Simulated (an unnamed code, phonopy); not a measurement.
## ZrB2: free energy at 300 K against volume, fitted and tested on a withheld row

System: ZrB2, 1 Zr and 2 B in the cell, space group P6/mmm. From the study “Grüneisen parameters and expansion of ZrB2 (P6/mmm)”.

Method: DFT LDA, scalar-relativistic, plane waves, PAW; PAW set soft_1 (unnamed code). Settings shared by all rows: cutoff 420 eV. The q-mesh is coarse, and the expansion can converge slowly with it.

Computed values, one withheld:

```
volume (Å³/atom)  free energy at 300 K (meV/atom)
          9.5896                            13.46
          9.7379                             5.38
          9.8862                                ?
          10.034                             0.72
          10.183                             3.60
           10.38                            12.29
```

Q: Fit the rows given and predict the free energy at 300 K at volume = 9.8862 Å³/atom.

**Law.** Energy against volume follows the Birch–Murnaghan form, which is a polynomial in the Eulerian strain: second order (which fixes B′ at 4), a parabola in t = (V/10.034)^(−2/3) − 1. In symbols, E = c0 + c1 t + c2 t², with free energy at 300 K in meV/atom.

**Fit.** Least squares on 5 rows gives c0 = 0.71415, c1 = -124.173 and c2 = 17612.2.

```
volume (Å³/atom)           t  computed     fit  computed − fit
          9.5896    0.030661     13.46  13.464          -0.004
          9.7379     0.02017      5.38   5.375           0.005
          10.034           0      0.72   0.714           0.006
          10.183  -0.0097788      3.60   3.613          -0.013
           10.38   -0.022348     12.29  12.285           0.005
```

The slope vanishes at t = 0.003525, so the minimum lies at V = 10.034 × (1 + t)^(−3/2) = 9.981 Å³/atom. There B = V d²E/dV² = (4/9)(1 + t)² (d²E/dt²) / V = 253 GPa.

**Prediction.** At volume = 9.8862 Å³/atom, t = 0.0099421, so the law predicts 1.220 meV/atom. The computed value is 1.23 meV/atom, 0.010 above the prediction. The row lies between fitted rows, so this is an interpolation. The miss is 1.3 times the rms residual of the fit, 0.007.

Measured cost of this study's runs, whether or not they are used above (unnamed code, LDA, ZrB2, 3 atoms, cutoff 420 eV), all on 1 × NVIDIA GB200 (shared by up to 2 runs) with 18 threads of Arm Neoverse V2, shared host:

| run | k-mesh | q-mesh | runs | wall time |
| --- | --- | --- | --- | --- |
| SCF | 6×6×6 | – | 1 | 1.2 s |
| cell relaxation | 9×9×6 | – | 1 | 3.8 s |
| cell relaxation | 15×15×12 | – | 7 | 3.4 to 5.6 s each |
| DFPT phonons | 15×15×12 | 3×3×4 | 6 | 9.1 to 10 s each |

[Logs are printed without paths, hosts, clocks, repeated set-up lines and the standing remarks that a program may print on its own settings, such as how far it seeks lower states.]

[Hosts, paths, dates, database ids (printed as entryN), source tags and the programs' standing remarks are cut or masked in the printed files.]

[A step with changed settings may run another functional than the one named; its input shows which.]
